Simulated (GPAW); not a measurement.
**A GW chain in GPAW: AlGaP2 (P-4m2)**

Wanted: ground state, empty states, screening and self-energy for AlGaP2 (P-4m2).

Program: GPAW 26.7.0. Level of theory: LDA and many-body steps on it, plane waves. Results are calculated unless marked as measured.

Report form: the programs' logs are mostly left out.

### 1. Starting point

The structure is tetragonal, space group P-4m2 (No. 115). The conventional cell has a = 3.865 Å, b = 3.865 Å, c = 5.456 Å, α = 90.00°, β = 90.00°, γ = 90.00°. Nearest to Al lie 4 P at 2.36 Å. Nearest to Ga lie 4 P at 2.37 Å. Nearest to P lie 2 Al at 2.36 Å and 2 Ga at 2.37 Å. Farther neighbours are not listed.

The cell and positions are those that the Materials Project relaxed with its own functionals (PBE, PBE+U or r2SCAN), kept fixed.

### 2. Ground state

This step: GPAW 26.7.0; DFT, LDA, plane waves, PAW.

The ground-state density comes first.

The input, run.py:

```python
import json
import numpy as np
from gpaw.mpi import world
from ase import Atoms
from gpaw import GPAW, PW, FermiDirac

atoms = Atoms(['Al', 'Ga', 'P', 'P'],
    cell=[[3.8654923400, 0.0000000000, 0.0000000000],
      [0.0000000000, 3.8654923400, 0.0000000000],
      [0.0000000000, 0.0000000000, 5.4556078100]],
    scaled_positions=[[0.5000000000, 0.5000000000, 0.5000000000],
      [0.0000000000, 0.0000000000, 0.0000000000],
      [0.0000000000, 0.5000000000, 0.2503912000],
      [0.5000000000, 0.0000000000, 0.7496088000]],
    pbc=(True, True, True))
calc = GPAW(mode=PW(450),
    xc='LDA',
    kpts={'size': (6, 6, 4), 'gamma': True},
    occupations=FermiDirac(0.001),
    nbands=-8,
    convergence={'density': 1e-6, 'bands': -3},
    maxiter=100,
    txt='gs.txt')
atoms.calc = calc
res = {'energy': atoms.get_potential_energy()}
kpts = calc.get_ibz_k_points()
res['kpts'] = kpts
res['eigenvalues'] = [calc.get_eigenvalues(kpt=k) for k in range(len(kpts))]
res['n_electrons'] = calc.get_number_of_electrons()
calc.write('gs.gpw')

if world.rank == 0:
    with open('result.json', 'w') as f:
        json.dump(res, f, default=lambda x: x.tolist())
```

Started as:

```
$ mpirun -n 4 gpaw python run.py
```

It took 6 s on 4 MPI ranks of Arm Neoverse V1, shared host; peak memory 0.63 GiB.

Numbers from this step:

```
total energy               : -21.73 eV
gap                        : 1.490 eV
k of the valence top       : 0, 0, 0
k of the conduction bottom : 0.5, 0.5, 0
least direct gap           : 1.551 eV
```

The gap is indirect, with the least direct gap 0.06 eV higher.

### 3. Empty states on the mesh, 4×4×2 mesh, 142 bands

The sums over transitions need many empty states on a uniform mesh; this step solves for them.

The input, run.py:

```python
import json
import numpy as np
from gpaw.mpi import world
from gpaw import GPAW

calc = GPAW('gs.gpw').fixed_density(kpts={'size': (4, 4, 2), 'gamma': True},
    parallel={'domain': 1, 'band': 1},
    txt='nscf.txt')
calc.diagonalize_full_hamiltonian(nbands=142)
calc.write('full.gpw', mode='all')
res = {}
kpts = calc.get_ibz_k_points()
res['kpts'] = kpts
res['eigenvalues'] = [calc.get_eigenvalues(kpt=k) for k in range(len(kpts))]
res['n_electrons'] = calc.get_number_of_electrons()

if world.rank == 0:
    with open('result.json', 'w') as f:
        json.dump(res, f, default=lambda x: x.tolist())
```

Started as:

```
$ mpirun -n 4 gpaw python run.py
```

Run time: 20 s. Hardware: 4 MPI ranks; peak memory 1.6 GiB.

Numbers from this step:

```
gap                                                           : 1.490 eV
k of the valence top                                          : 0, 0, 0
k of the conduction bottom                                    : 0.5, 0.5, 0
least direct gap                                              : 1.551 eV
k points computed                                             : 12
lowest point of the top converged band, above the valence top : 70.4474 eV
```

On this mesh the gap is 1.490 eV.

### 4. Screening and self-energy, 4×4×2 mesh, 132 bands, screening to 80 eV

G0W0 replaces the xc potential by the self-energy, built once from these orbitals. Only a window of levels is corrected, while the sums run over the empty bands that the input names.

This step: G0W0 on LDA, plane waves, PAW.

The input, run.py:

```python
import json
import numpy as np
from gpaw.mpi import world
from gpaw.response.g0w0 import G0W0

gw = G0W0('full.gpw',
    filename='gw',
    kpts=[0, 10],
    bands=(6, 10),
    ecut=80,
    nbands=132,
    integrate_gamma='WS',
    ppa=True)
gw.calculate()
res = {mode: {k: v for k, v in r.items() if k != 'sigma_eskwn'}
       for mode, r in gw.all_results.items()}

if world.rank == 0:
    with open('result.json', 'w') as f:
        json.dump(res, f, default=lambda x: x.tolist())
```

Started as:

```
$ mpirun -n 4 gpaw python run.py
```

Wall time 22 s (4 MPI ranks); peak memory 1.1 GiB.

This step gave:

| Item | Value |
| --- | --- |
| G0W0 gap on the points computed | 2.057 eV |
| least direct G0W0 gap on the computed points | 2.119 eV |
| Z at the valence top | 0.7734 |
| Z at the conduction bottom | 0.7991 |
| starting gap on the mesh | 1.490 eV |
| k of the valence top | 0, 0, 0 |
| k of the conduction bottom | 0.5, 0.5, 0 |

The gap on the mesh goes from 1.49 eV to 2.06 eV, a correction of +0.57 eV.

Limits: finite bands, cutoff and mesh; no spin-orbit coupling; coarse k mesh. v1 is the top filled band, c1 the lowest empty one. The levels before and after the correction (eV, zero at the valence-band top of each column):

```tsv
	conduction bottom	valence top
Kohn-Sham	1.49	0.00
G0W0	2.06	0.00
```

```tsv
	level	energy (eV)
Kohn-Sham	Γ v2-v1	0.000
Kohn-Sham	Γ c1	1.551
Kohn-Sham	Γ c2	1.727
Kohn-Sham	(0.5 0.5 0) v2	-2.384
Kohn-Sham	(0.5 0.5 0) v1	-2.336
Kohn-Sham	(0.5 0.5 0) c1-c2	1.490
G0W0	Γ v2-v1	0.000
G0W0	Γ c1	2.119
G0W0	Γ c2	2.688
G0W0	(0.5 0.5 0) v2	-2.497
G0W0	(0.5 0.5 0) v1	-2.519
G0W0	(0.5 0.5 0) c1-c2	2.057
```

### 5. Where the time went

Times are wall times on 4 MPI ranks of Arm Neoverse V1, shared host, good to a factor of about two.

```tsv
step	time	share	memory (GiB)
ground state	6 s	12 %	0.63
empty states on the mesh	20 s	42 %	1.6
screening and self-energy	22 s	45 %	1.1
```

### 6. Summary of results

```yaml
lda_gap: 1.49 eV, indirect
g0w0_gap_on_the_mesh: 2.06 eV
gw_settings: 4×4×2 mesh, 132 bands, screening to 80 eV, Godby-Needs plasmon pole
known_limits: not at the basis limit; no spin-orbit coupling; coarse k mesh
```

**Reading.** G0W0 moves the gap on the mesh from 1.49 eV to 2.06 eV (+0.57 eV), with Z of 0.77 and 0.80 at the edges. Only 2 of the mesh's irreducible points were corrected, so a valley elsewhere could overtake. Bands and cutoff are finite, so the gap is not at the basis limit. The miss can reach some tenths of an eV and take either sign; the mesh is an error of its own. These stock PAW sets were not made for GW; the filled d or f shell of Ga lies in the frozen core, which bears on start and correction. In the G0W0 run levels were corrected at 2 k points alone, so a gap called «on the mesh» is the least over those, and an edge elsewhere would be missed. The 4×4×2 mesh is coarse for this cell, which bears on the long-range parts of exchange and screening. The many-body steps are scalar-relativistic: spin-orbit coupling is not in them.

[Paths, hosts, dates, memory and timing lines, banners, echoed tables and standing remarks are left out of the program output.]

[Logs are printed without paths, hosts, clocks, repeated set-up lines and the standing remarks that a program may print on its own settings, such as how far it seeks lower states.]

[Runs of the session that timed out or met a known fault of the program may be left out.]

[Hosts, paths, dates, database ids (printed as entryN), source tags and the programs' standing remarks are cut or masked in the printed files.]
